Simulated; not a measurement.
# Simulated XPS, UPS and emission spectra of Hf3N4, part 2 of 3

Wanted: projected DOS of Hf3N4, weighted into photoemission and X-ray emission spectra, at several levels of theory. Spin–orbit coupling is left out of the bands throughout.

DFT, PBE, plane-wave PAW, default files, scalar-relativistic (the session's first sound run).

So far, gap on the k-mesh (eV): step 2 (self-consistent run, DOS and bands) 1.00.

## 3. With LDA

This step: DFT, LDA, plane-wave PAW, default files, scalar-relativistic.

The run is repeated with LDA on the same cell, to see how much the levels hang on the functional.

The input, input.yaml:

```yaml
crystal:
  lattice:
    - [-3.3505, 3.3505, 3.3505]
    - [3.3505, -3.3505, 3.3505]
    - [3.3505, 3.3505, -3.3505]
  atoms:
    - { symbol: Hf, position: [0.875, 0.125, 0.75] }
    - { symbol: Hf, position: [0.625, 0.375, 0.25] }
    - { symbol: Hf, position: [0.125, 0.75, 0.875] }
    - { symbol: Hf, position: [0.75, 0.875, 0.125] }
    - { symbol: Hf, position: [0.375, 0.25, 0.625] }
    - { symbol: Hf, position: [0.25, 0.625, 0.375] }
    - { symbol: "N", position: [0.5, 0.0, 0.874] }
    - { symbol: "N", position: [0.0, 0.374, 0.5] }
    - { symbol: "N", position: [0.626, 0.626, 0.626] }
    - { symbol: "N", position: [0.374, 0.5, 0.0] }
    - { symbol: "N", position: [0.0, 0.874, 0.5] }
    - { symbol: "N", position: [0.5, 0.0, 0.374] }
    - { symbol: "N", position: [0.874, 0.5, 0.0] }
    - { symbol: "N", position: [0.126, 0.126, 0.126] }
kpoints:
  mp_grid: { grid: [6, 6, 6] }
  band_path:
    path:
      - [[0.0, 0.0, 0.0], [0.5, -0.5, 0.5], [0.0, 0.0, 0.5], [0.0, 0.0, 0.0], [0.25, 0.25, 0.25], [0.5, -0.5, 0.5]]
      - [[0.25, 0.25, 0.25], [0.0, 0.0, 0.5]]
    npoints: 10
scf:
  occupations: { method: fermi_dirac, width: 0.02 }
  n_extra_bands: 32
hamiltonian:
  xc: lda
  pseudopotentials: { kind: paw }
output:
  forces: true
  stress: true
  dos:
    projected: true
    de: 0.05
    e_range: [-30, 12]
    nscf_kmesh: { grid: [8, 8, 8] }
  fatbands: true
```

Launch:

```sh
> dft run input.yaml --threads 4 --pin off --max-ram 8192MiB --backend cpu --events-out ev --progress --plain --runs-dir out
```

Numbers of over 12 decimals in the logs are rounded to 6 here.

Log:

```text
[...]
Crystal: 14 atoms, lattice volume = 150.449 Å³
Basis set: ecut = 420 eV, 2899 PW (Γ)
Bands: 130, of which v1, the nominal top of the filled ones, is band 98 counted from 1 (97 counted from 0)
Symmetry: 24 space group operations
[...]
k-points: 16 of 216 (time reversal used)
[...]
SCF iter   1: F=—  HF=-95876.804739 eV  |F-HF|=—  |Δ(HF+E_count)|=         —  Δρ=1.57e-2  dr2=4.07e-1  ethr=1.77e-3  ⟨swp⟩=5.2  Hψ=6194  notcnv=0  defer=108
[...]
SCF iter   7: F=-95876.710988 eV  HF=-95876.710988 eV  |F-HF|=1.09e-8  |Δ(HF+E_count)|=   1.04e-7  Δρ=4.03e-6  dr2=2.03e-8  ethr=5.10e-11  ⟨swp⟩=9.3  Hψ=10178  notcnv=0
SCF 1 converged in 7 iterations: F = -95876.710988 eV  dr2 = 2.03e-8
[...]
NSCF: frozen V_eff on 62 k-points
[...]
SCF converged after 7 iterations
Free energy (F): -95876.710988 eV
[...]
Internal energy: -95876.710988 eV  (E = F + TS)
E sigma→0 (E₀):  -95876.710988 eV
Fermi energy:    21.335221 eV
[...]
--- Forces (eV/Å), atoms counted from 1 ---
  atom   1  Hf    -0.00000000     0.00000000    -0.00000000
  atom   2  Hf    -0.00000000     0.00000000    -0.00000000
  atom   3  Hf    -0.00000000     0.00000000    -0.00000000
  atom   4  Hf    -0.00000000    -0.00000000     0.00000000
  atom   5  Hf    -0.00000000     0.00000000    -0.00000000
  atom   6  Hf    -0.00000000    -0.00000000     0.00000000
  atom   7  N     -0.10530564    -0.10530564     0.10530564
  atom   8  N     -0.10530564     0.10530564    -0.10530564
  atom   9  N      0.10530564     0.10530564     0.10530564
  atom  10  N      0.10530564    -0.10530564    -0.10530564
  atom  11  N     -0.10530564     0.10530564    -0.10530564
  atom  12  N     -0.10530564    -0.10530564     0.10530564
  atom  13  N      0.10530564    -0.10530564    -0.10530564
  atom  14  N      0.10530564     0.10530564     0.10530564
  max |Σ_I F_I| component: 9.71e-17 eV/Å
--- Stress (GPa, compression-positive) ---
       -8.774456       0.000000       0.000000
        0.000000      -8.774456       0.000000
       -0.000000       0.000000      -8.774456
  P = ⅓ Tr σ = -8.7745 GPa (-87.745 kbar)
--- Band table (eV; the first three rows and the last of 16) ---
  k-point 0: bands = [... 94 lower, 19.5675, 20.8866, 20.8866, 20.8866, 21.7756, 21.7756, 22.6608, 22.6608, ... 28 higher]
  k-point 1: bands = [... 94 lower, 19.5112, 20.3393, 20.6418, 20.7645, 22.1659, 22.2386, 22.9383, 22.9771, ... 28 higher]
  k-point 2: bands = [... 94 lower, 19.4716, 19.6525, 20.0150, 20.4031, 22.9064, 23.0257, 23.2928, 23.5633, ... 28 higher]
  k-point 15: bands = [... 94 lower, 20.2919, 20.2919, 20.2919, 20.2919, 24.6123, 24.6123, 24.6123, 24.6123, ... 28 higher]
```

Elapsed: 56 s, on 4 threads of AMD EPYC 7B13 (Zen 3), shared host; peak memory 1.3 GiB; 3.7 min of CPU time.

This step gave:

- free energy: -95876.7110 eV
- Fermi energy: 21.34 eV
- pressure: -8.774 GPa
- gap on the k-mesh: 0.8890 eV
- gap on the path: 0.889 eV
- least direct gap on the path: 0.889 eV

Electronic bands along the path, in eV, zero at the valence-band maximum; v1 is the highest filled band, c1 the lowest empty one:

```csv
point,v4,v3,v2,v1,c1,c2,c3,c4
Γ,-1.32,0.00,0.00,0.00,0.89,0.89,1.77,1.77
halfway,-1.24,-1.24,-0.50,-0.50,2.02,2.60,2.60,2.63
H,-0.59,-0.59,-0.59,-0.59,3.73,3.73,3.73,3.73
halfway,-1.10,-1.10,-0.80,-0.80,2.79,2.79,3.12,3.12
N,-1.58,-1.58,-0.90,-0.90,2.54,2.54,2.59,2.59
halfway,-1.33,-1.02,-0.53,-0.28,1.64,1.76,2.29,2.37
Γ,-1.32,0.00,0.00,0.00,0.89,0.89,1.77,1.77
halfway,-1.61,-1.36,-0.53,-0.53,1.92,1.92,2.49,2.49
P,-1.81,-1.81,-1.44,-1.44,2.65,2.65,3.17,3.17
halfway,-1.43,-1.43,-0.90,-0.90,2.75,2.76,2.76,2.90
H,-0.59,-0.59,-0.59,-0.59,3.73,3.73,3.73,3.73
jump to P,-1.81,-1.81,-1.44,-1.44,2.65,2.65,3.17,3.17
halfway,-1.64,-1.64,-1.06,-1.06,2.47,2.47,2.75,2.75
N,-1.58,-1.58,-0.90,-0.90,2.54,2.54,2.59,2.59
```

Of the projections kept (Hf s, Hf d, Hf f, N s, N p, not projected), the largest for each band there; the rest of the weight can lie on other orbitals:

```csv
point,v4,v3,v2,v1,c1,c2,c3,c4
Γ,N p 0.85,N p 0.96,N p 0.96,N p 0.96,Hf d 0.91,Hf d 0.91,Hf d 0.89,Hf d 0.89
H,N p 0.84,N p 0.84,N p 0.84,N p 0.84,Hf d 0.59,Hf d 0.59,Hf d 0.59,Hf d 0.59
N,N p 0.81,N p 0.81,N p 0.78,N p 0.78,Hf d 0.71,Hf d 0.71,Hf d 0.64,Hf d 0.64
Γ,N p 0.85,N p 0.96,N p 0.96,N p 0.96,Hf d 0.91,Hf d 0.91,Hf d 0.89,Hf d 0.89
P,N p 0.77,N p 0.77,N p 0.79,N p 0.79,Hf d 0.78,Hf d 0.78,Hf d 0.69,Hf d 0.69
H,N p 0.84,N p 0.84,N p 0.84,N p 0.84,Hf d 0.59,Hf d 0.59,Hf d 0.59,Hf d 0.59
```

The DOS has structure finer than the step of the table below, so its rows give means over 1 eV, whole bins alone (the curve runs from -17.3 to 9.67 eV). Peaks (eV: height): total -11.4: 618; Hf 4f -11.4: 616; N 2p -4.3: 8.36, -2.8: 9.00, -2.3: 12.6, -2.0: 9.01; Hf 5d 5.0: 11.4, 5.5: 14.0, 6.7: 10.1, 7.0: 13.6; N 2s -14.0: 4.71, -13.3: 10.7, -12.9: 10.5, -11.2: 2.49.

* holds the states left over by the projection beside any projected weight of its own. DOS against E, zero at the valence-band maximum; means over each step; values in states/eV/cell:

```csv
E (eV),total,Hf 4f,N 2p,Hf 5d,N 2s,Hf 6s,Hf 6p*
-16,0.114,0,4.6e-4,3.9e-4,0.0512,0.0609,9.6e-4
-15,1.16,0.00496,0.0163,0.0318,0.594,0.478,0.0310
-14,5.58,0.124,0.0677,1.12,3.43,0.667,0.157
-13,9.15,0.777,0.0754,1.75,6.07,0.224,0.238
-12,7.91,7.88,0.0185,0.00565,0.00391,0.00260,0.00102
-11,76.1,75.0,0.192,0.244,0.586,0.0551,0.0363
-10,0,0,0,0,0,0,0
-9,0,0,0,0,0,0,0
-8,0,0,0,0,0,0,0
-7,0.466,0.00178,0.247,0.155,0.00714,0.0518,0.00287
-6,4.76,0.0224,2.70,1.42,0.135,0.420,0.0665
-5,8.08,0.0291,4.98,2.44,0.150,0.309,0.172
-4,9.39,0.0361,6.02,2.81,0.129,0.174,0.219
-3,8.66,0.0261,5.75,2.48,0.112,0.0987,0.188
-2,9.96,0.0434,7.15,2.23,0.219,0.132,0.179
-1,5.97,0.0309,4.90,0.782,0.0801,0.0414,0.140
0,0.718,0.00364,0.648,0.0423,0.00514,0.00153,0.0167
1,0.193,0,0.0268,0.161,0.00112,5.1e-4,0.00291
2,3.25,0.00500,0.581,2.44,0.120,0.0310,0.0689
3,6.94,0.00976,1.53,4.84,0.314,0.0957,0.153
4,7.02,0.00667,1.13,5.29,0.284,0.134,0.174
5,10.8,0.00569,1.50,7.89,0.796,0.284,0.281
6,12.7,0.00491,1.99,9.20,0.675,0.510,0.307
7,7.19,0.00226,1.45,4.98,0.223,0.382,0.153
8,3.18,9.0e-4,0.816,1.75,0.161,0.214,0.229
9,8.70,0.00228,2.06,4.55,0.860,0.607,0.632
```

This run's widths, added to any smearing of the DOS itself: Gaussian 0.15 eV, Lorentzian 0.1 eV plus 0.08 an eV of depth. Table of intensity by binding energy, zero at the valence-band maximum; values in % of the maximum within 13 eV:

```csv
binding energy (eV),21.2 eV,150 eV,1486.7 eV,8047.8 eV,9251.7 eV
-1,1.62,0.208,0.189,0.278,0.297
0,6.73,0.357,0.247,0.454,0.497
1,54.5,1.44,0.603,2.33,2.68
2,90.8,2.08,1.11,5.57,6.47
3,88.6,1.90,1.26,6.46,7.49
4,81.6,1.89,1.34,6.40,7.43
5,61.7,1.71,1.32,5.49,6.38
6,37.6,1.58,1.35,4.27,4.94
7,8.02,1.51,1.46,2.12,2.28
8,2.43,2.32,2.29,2.53,2.58
9,1.29,4.49,4.47,4.65,4.69
10,0.825,12.2,12.2,12.4,12.4
11,-,64.7,64.7,64.9,64.9
12,-,43.7,43.6,44.4,44.5
13,-,11.9,11.0,15.0,15.9
14,-,5.40,4.77,8.33,9.20
15,-,2.57,2.33,3.79,4.20
16,-,1.45,1.36,1.91,2.07
17,-,0.937,0.895,1.14,1.20
```

Spectra as before, but with a recipe of its own (widths, and in some runs the light), which changes peak heights and what is resolved: Gaussian 0.15 eV, Lorentzian 0.1 eV plus 0.08 times the binding energy, unpolarised light, analyser at 54.7°, Fermi edge at 20 K; some photon energies differ too.

Side by side:

```csv
quantity,this run,base run,difference
gap on the path (eV),0.889,1.0048,-0.116
least direct gap on the path (eV),0.889,1.0048,-0.116
gap on the k-mesh (eV),0.88905,1.0048,-0.116
```

One result that differs is the gap on the path, 0.889 eV against 1.00 eV.

At this level the gap is 0.89 eV on the path.

## 4. With r²SCAN

This step: DFT, r2SCAN, plane-wave PAW, default files, scalar-relativistic.

The run is repeated with r²SCAN on the same cell, to see how much the levels hang on the functional.

input.yaml: that of step 3 with these lines changed.

```diff
@@ -31,3 +31,3 @@
 hamiltonian:
-  xc: lda
+  xc: r2scan
   pseudopotentials: { kind: paw }
```

Log:

```text
[...]
Crystal: 14 atoms, lattice volume = 150.449 Å³
Basis set: ecut = 500 eV, 3805 PW (Γ), exchange–correlation on 180×180×180 points (64 copies of the dense FFT grid, shifted against one another)
Bands: 130, of which v1, the nominal top of the filled ones, is band 98 counted from 1 (97 counted from 0)
Symmetry: 24 space group operations
[...]
k-points: 16 of 216 (time reversal used)
[...]
SCF iter   1: F=—  HF=-97501.493797 eV  |F-HF|=—  |Δ(HF+E_count)|=         —  Δρ=1.15e-2  dr2=1.50e-1  dr2_τ=1.10e0  ethr=1.77e-3  ⟨swp⟩=5.9  Hψ=6256  notcnv=0  defer=204
[...]
SCF iter   9: F=-97501.884546 eV  HF=-97501.884546 eV  |F-HF|=3.06e-9  |Δ(HF+E_count)|=   3.13e-8  Δρ=1.72e-6  dr2=5.00e-9  dr2_τ=1.82e-10  ethr=5.10e-11  ⟨swp⟩=9.8  Hψ=9572  notcnv=0
SCF 1 converged in 9 iterations: F = -97501.884546 eV  dr2 = 5.00e-9
[...]
SCF converged after 9 iterations
Free energy (F): -97501.884546 eV
[...]
Internal energy: -97501.884546 eV  (E = F + TS)
E sigma→0 (E₀):  -97501.884546 eV
Fermi energy:    21.751544 eV
[...]
--- Forces (eV/Å), atoms counted from 1 ---
  atom   1  Hf    -0.00000000     0.00000000     0.00000000
  atom   2  Hf     0.00000000    -0.00000000     0.00000000
  atom   3  Hf    -0.00000000    -0.00000000    -0.00000000
  atom   4  Hf     0.00000000    -0.00000000     0.00000000
  atom   5  Hf    -0.00000000     0.00000000    -0.00000000
  atom   6  Hf     0.00000000    -0.00000000     0.00000000
  atom   7  N     -0.08197670    -0.08197670     0.08197670
  atom   8  N     -0.08197670     0.08197670    -0.08197670
  atom   9  N      0.08197670     0.08197670     0.08197670
  atom  10  N      0.08197670    -0.08197670    -0.08197670
  atom  11  N     -0.08197670     0.08197670    -0.08197670
  atom  12  N     -0.08197670    -0.08197670     0.08197670
  atom  13  N      0.08197670    -0.08197670    -0.08197670
  atom  14  N      0.08197670     0.08197670     0.08197670
  max |Σ_I F_I| component: 4.16e-17 eV/Å
--- Stress (GPa, compression-positive) ---
        2.216006      -0.000000       0.000000
       -0.000000       2.216006      -0.000000
        0.000000       0.000000       2.216006
  P = ⅓ Tr σ = 2.2160 GPa (22.160 kbar)
--- Band table (eV; the first three rows and the last of 16) ---
  k-point 0: bands = [... 94 lower, 19.7103, 21.0706, 21.0706, 21.0706, 22.4242, 22.4242, 23.3180, 23.3180, ... 28 higher]
  k-point 1: bands = [... 94 lower, 19.6667, 20.5158, 20.8225, 20.9489, 22.7959, 22.8748, 23.5889, 23.6253, ... 28 higher]
  k-point 2: bands = [... 94 lower, 19.6256, 19.8289, 20.1881, 20.5920, 23.5304, 23.6592, 23.9356, 24.2034, ... 28 higher]
  k-point 15: bands = [... 94 lower, 20.4698, 20.4698, 20.4698, 20.4698, 25.2606, 25.2606, 25.2606, 25.2606, ... 28 higher]
```

It took 83 s on 4 threads; peak memory 1.7 GiB; 5.4 min of CPU time.

Numbers from this step:

- free energy: -97501.8845 eV
- Fermi energy: 21.75 eV
- pressure: 2.216 GPa
- gap on the k-mesh: 1.354 eV
- share of occupied states in no projected shell: 0.0027 of the occupied states in the window
- gap on the path: 1.354 eV
- least direct gap on the path: 1.354 eV

Electronic bands along the path, in eV, zero at the valence-band maximum; v1 is the highest filled band, c1 the lowest empty one:

```csv
point,v4,v3,v2,v1,c1,c2,c3,c4
Γ,-1.36,0.00,0.00,0.00,1.35,1.35,2.25,2.25
halfway,-1.25,-1.25,-0.50,-0.50,2.45,3.05,3.05,3.08
H,-0.60,-0.60,-0.60,-0.60,4.19,4.19,4.19,4.19
halfway,-1.12,-1.12,-0.80,-0.80,3.24,3.24,3.56,3.56
N,-1.60,-1.60,-0.89,-0.89,2.99,2.99,3.03,3.03
halfway,-1.35,-1.04,-0.54,-0.28,2.08,2.21,2.75,2.83
Γ,-1.36,0.00,0.00,0.00,1.35,1.35,2.25,2.25
halfway,-1.65,-1.38,-0.54,-0.54,2.38,2.38,2.95,2.95
P,-1.84,-1.84,-1.45,-1.45,3.11,3.11,3.65,3.65
halfway,-1.45,-1.45,-0.92,-0.92,3.21,3.22,3.22,3.35
H,-0.60,-0.60,-0.60,-0.60,4.19,4.19,4.19,4.19
jump to P,-1.84,-1.84,-1.45,-1.45,3.11,3.11,3.65,3.65
halfway,-1.67,-1.67,-1.07,-1.07,2.94,2.94,3.21,3.21
N,-1.60,-1.60,-0.89,-0.89,2.99,2.99,3.03,3.03
```

Of the projections kept (Hf s, Hf d, Hf f, N s, N p, not projected), the largest for each band there; the rest of the weight can lie on other orbitals:

```csv
point,v4,v3,v2,v1,c1,c2,c3,c4
Γ,N p 0.85,N p 0.96,N p 0.96,N p 0.96,Hf d 0.92,Hf d 0.92,Hf d 0.90,Hf d 0.90
H,N p 0.85,N p 0.85,N p 0.85,N p 0.85,Hf d 0.61,Hf d 0.61,Hf d 0.61,Hf d 0.61
N,N p 0.82,N p 0.82,N p 0.80,N p 0.80,Hf d 0.72,Hf d 0.72,Hf d 0.68,Hf d 0.68
Γ,N p 0.85,N p 0.96,N p 0.96,N p 0.96,Hf d 0.92,Hf d 0.92,Hf d 0.90,Hf d 0.90
P,N p 0.78,N p 0.78,N p 0.80,N p 0.80,Hf d 0.80,Hf d 0.80,Hf d 0.71,Hf d 0.71
H,N p 0.85,N p 0.85,N p 0.85,N p 0.85,Hf d 0.61,Hf d 0.61,Hf d 0.61,Hf d 0.61
```

Maxima picked by a test of local sharpness, so broad peaks and shoulders can be missing; peaks within 0.45 eV of a curve's cut are left out. Valence peaks, by row:

```csv
photon energy (eV),binding energy (eV),height (% of the maximum within 13 eV),main shell,its share (%)
21.2,4.368,89.5,N 2p,61.21
21.2,2.868,100,N 2p,63.96
21.2,2.368,99.88,N 2p,66.21
21.2,0.8683,59.22,N 2p,81.47
100,11.62,100,Hf 4f,99.26
100,4.368,6.866,N 2p,78.02
100,2.318,7.803,N 2p,83.1
100,0.8683,5.37,N 2p,87.84
400,11.62,100,Hf 4f,99.92
1487,11.62,100,Hf 4f,99.87
5415,11.62,100,Hf 4f,99.5
```

Spectra as before, but with a recipe of its own (widths, and in some runs the light), which changes peak heights and what is resolved: Gaussian 0.1 eV, Lorentzian 0.2 eV plus 0.08 times the binding energy, linear light, analyser at 54.7°, Fermi edge at 77 K; some photon energies differ too.

The two runs compared:

```csv
quantity,this run,base run,difference
gap on the path (eV),1.3536,1.0048,0.349
least direct gap on the path (eV),1.3536,1.0048,0.349
gap on the k-mesh (eV),1.3536,1.0048,0.349
```

One result that differs is the gap on the path, 1.35 eV against 1.00 eV.

At this level the gap is 1.35 eV on the path.

## 5. A coarser DOS mesh

This step: DFT, PBE, plane-wave PAW, default files, scalar-relativistic.

A coarser mesh is cheaper; this run shows what it does to the DOS.

input.yaml: that of step 4 with these lines changed.

```diff
@@ -22,7 +22,2 @@
   mp_grid: { grid: [6, 6, 6] }
-  band_path:
-    path:
-      - [[0.0, 0.0, 0.0], [0.5, -0.5, 0.5], [0.0, 0.0, 0.5], [0.0, 0.0, 0.0], [0.25, 0.25, 0.25], [0.5, -0.5, 0.5]]
-      - [[0.25, 0.25, 0.25], [0.0, 0.0, 0.5]]
-    npoints: 10
 scf:
@@ -31,3 +26,3 @@
 hamiltonian:
-  xc: r2scan
+  xc: pbe
   pseudopotentials: { kind: paw }
@@ -40,3 +35,2 @@
     e_range: [-30, 12]
-    nscf_kmesh: { grid: [8, 8, 8] }
-  fatbands: true
+    nscf_kmesh: { grid: [2, 2, 2] }
```

Log:

```text
[...]
Crystal: 14 atoms, lattice volume = 150.449 Å³
Basis set: ecut = 420 eV, 2899 PW (Γ), exchange–correlation on 80×80×80 points (8 copies of the dense FFT grid, shifted against one another)
Bands: 130, of which v1, the nominal top of the filled ones, is band 98 counted from 1 (97 counted from 0)
Symmetry: 24 space group operations
[...]
k-points: 16 of 216 (time reversal used)
[...]
SCF iter   1: F=—  HF=-97421.259367 eV  |F-HF|=—  |Δ(HF+E_count)|=         —  Δρ=3.49e-3  dr2=5.74e-3  ethr=1.77e-3  ⟨swp⟩=4.9  Hψ=6179  notcnv=0  defer=102
[...]
SCF iter   7: F=-97421.262216 eV  HF=-97421.262216 eV  |F-HF|=7.57e-9  |Δ(HF+E_count)|=   1.41e-7  Δρ=3.69e-6  dr2=2.11e-8  ethr=5.10e-11  ⟨swp⟩=8.9  Hψ=9646  notcnv=0
SCF 1 converged in 7 iterations: F = -97421.262216 eV  dr2 = 2.11e-8
[...]
SCF converged after 7 iterations
Free energy (F): -97421.262216 eV
[...]
Internal energy: -97421.262216 eV  (E = F + TS)
E sigma→0 (E₀):  -97421.262216 eV
Fermi energy:    21.751338 eV
[...]
--- Forces (eV/Å), atoms counted from 1 ---
  atom   1  Hf    -0.00000000     0.00000000    -0.00000000
  atom   2  Hf    -0.00000000     0.00000000     0.00000000
  atom   3  Hf    -0.00000000    -0.00000000    -0.00000000
  atom   4  Hf    -0.00000000    -0.00000000     0.00000000
  atom   5  Hf    -0.00000000    -0.00000000    -0.00000000
  atom   6  Hf    -0.00000000     0.00000000     0.00000000
  atom   7  N     -0.18283608    -0.18283608     0.18283608
  atom   8  N     -0.18283608     0.18283608    -0.18283608
  atom   9  N      0.18283608     0.18283608     0.18283608
  atom  10  N      0.18283608    -0.18283608    -0.18283608
  atom  11  N     -0.18283608     0.18283608    -0.18283608
  atom  12  N     -0.18283608    -0.18283608     0.18283608
  atom  13  N      0.18283608    -0.18283608    -0.18283608
  atom  14  N      0.18283608     0.18283608     0.18283608
  max |Σ_I F_I| component: 3.61e-16 eV/Å
--- Stress (GPa, compression-positive) ---
        6.534034      -0.000000       0.000000
        0.000000       6.534034       0.000000
       -0.000000       0.000000       6.534034
  P = ⅓ Tr σ = 6.5340 GPa (65.340 kbar)
--- Band table (eV; the first three rows and the last of 16) ---
  k-point 0: bands = [... 94 lower, 19.9301, 21.2448, 21.2448, 21.2448, 22.2496, 22.2496, 23.1329, 23.1329, ... 28 higher]
  k-point 1: bands = [... 94 lower, 19.8785, 20.6944, 21.0036, 21.1247, 22.6304, 22.7046, 23.4050, 23.4383, ... 28 higher]
  k-point 2: bands = [... 94 lower, 19.8304, 20.0248, 20.3846, 20.7701, 23.3624, 23.4793, 23.7370, 24.0185, ... 28 higher]
  k-point 15: bands = [... 94 lower, 20.6581, 20.6581, 20.6581, 20.6581, 25.0482, 25.0482, 25.0482, 25.0482, ... 28 higher]
```

The job ended after 8.7 s (4 threads; peak memory 0.87 GiB).

This step gave:

```yaml
free_energy: -97421.2622 eV
pressure: 6.534 GPa
gap_on_the_k_mesh: 1.005 eV
share_of_occupied_states_in_no_projected_shell: 0.0025 of the occupied states in the window
```

[end of part 2 of 3]

[Logs are printed without paths, hosts, clocks, repeated set-up lines and the standing remarks that a program may print on its own settings, such as how far it seeks lower states.]

[Hosts, paths, dates, database ids (printed as entryN), source tags and the programs' standing remarks are cut or masked in the printed files.]

[Maps of the electrostatic potential energy from the program leave out the sawtooth potential of an applied field or a dipole correction, so their vacuum need not be flat; work functions include it.]

[Peak lists hold at most the 14 tallest peaks of each spectrum; further lines can be left out.]
